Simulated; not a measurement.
Two G0W0 runs on Ga2Se3 (Cc).

The structure is monoclinic, space group Cc (No. 9). The conventional cell has a = 6.660 Å, b = 11.650 Å, c = 6.660 Å, α = 90.00°, β = 108.12°, γ = 90.00°. Nearest to Ga lie 4 Se at 2.32 to 2.47 Å. Nearest to Ga lie 4 Se at 2.34 to 2.48 Å. Se has 3 Ga at 2.47 Å nearest. Nearest to Se lie 3 Ga at 2.42 to 2.48 Å. Nearest to Se lie 2 Ga at 2.32 to 2.34 Å. Farther neighbours and most contacts between anions are not listed.

```
Ga Se
1.0
     3.33000   -5.82500    0.00000
     3.33000    5.82500    0.00000
    -2.07131    0.00000    6.32971
Ga Se
4 6
Direct
  0.21310 0.72670 0.99670
  0.72670 0.21310 0.49670
  0.57980 0.42020 0.00000
  0.42020 0.57980 0.50000
  0.61610 0.10170 0.10730
  0.10170 0.61610 0.60730
  0.25040 0.41400 0.11160
  0.41400 0.25040 0.61160
  0.94810 0.78950 0.13680
  0.78950 0.94810 0.63680
```

The cell and positions come from the Crystallography Open Database and are kept as given unless a step says otherwise.

The first (start LDA, 2×2×2 mesh, 1819 empty bands, screening to 220 eV, PAW set soft_1 files; 1 × NVIDIA H100 80GB HBM3 (shared by 3 runs) with 4 threads of AMD EPYC 7R13 (Zen 3), shared host) gave, on its mesh: starting gap 0.98 eV, G0W0 gap 1.92 eV, RPA ε∞ (mean) 16.29, 54 s.

The second gave: starting gap 0.98 eV, G0W0 gap 1.91 eV, RPA ε∞ (mean) 16.21, 14 s.

What was changed in the input? Choose among start, files, mesh, bands and cutoff, frequency model or another key.

Changed: empty bands from 1819 to 197 and screening cutoff (eV) from 220 to 150. The starting gap stayed, which rules out the functional and points to the GW step. Other changes could give like numbers; this is the one that was made.

Limits: not at the basis limit; no spin-orbit coupling; coarse k mesh.

[Paths, hosts, dates, memory and timing lines, banners, echoed tables and standing remarks are left out of the program output.]

[Logs are printed without paths, hosts, clocks, repeated set-up lines and the standing remarks that a program may print on its own settings, such as how far it seeks lower states.]

[Runs of the session that timed out or met a known fault of the program may be left out.]

[Cells called generated may have been cut or substituted from an entry of the Crystallography Open Database or the Materials Project.]

[Hosts, paths, dates, database ids (printed as entryN), source tags and the programs' standing remarks are cut or masked in the printed files.]
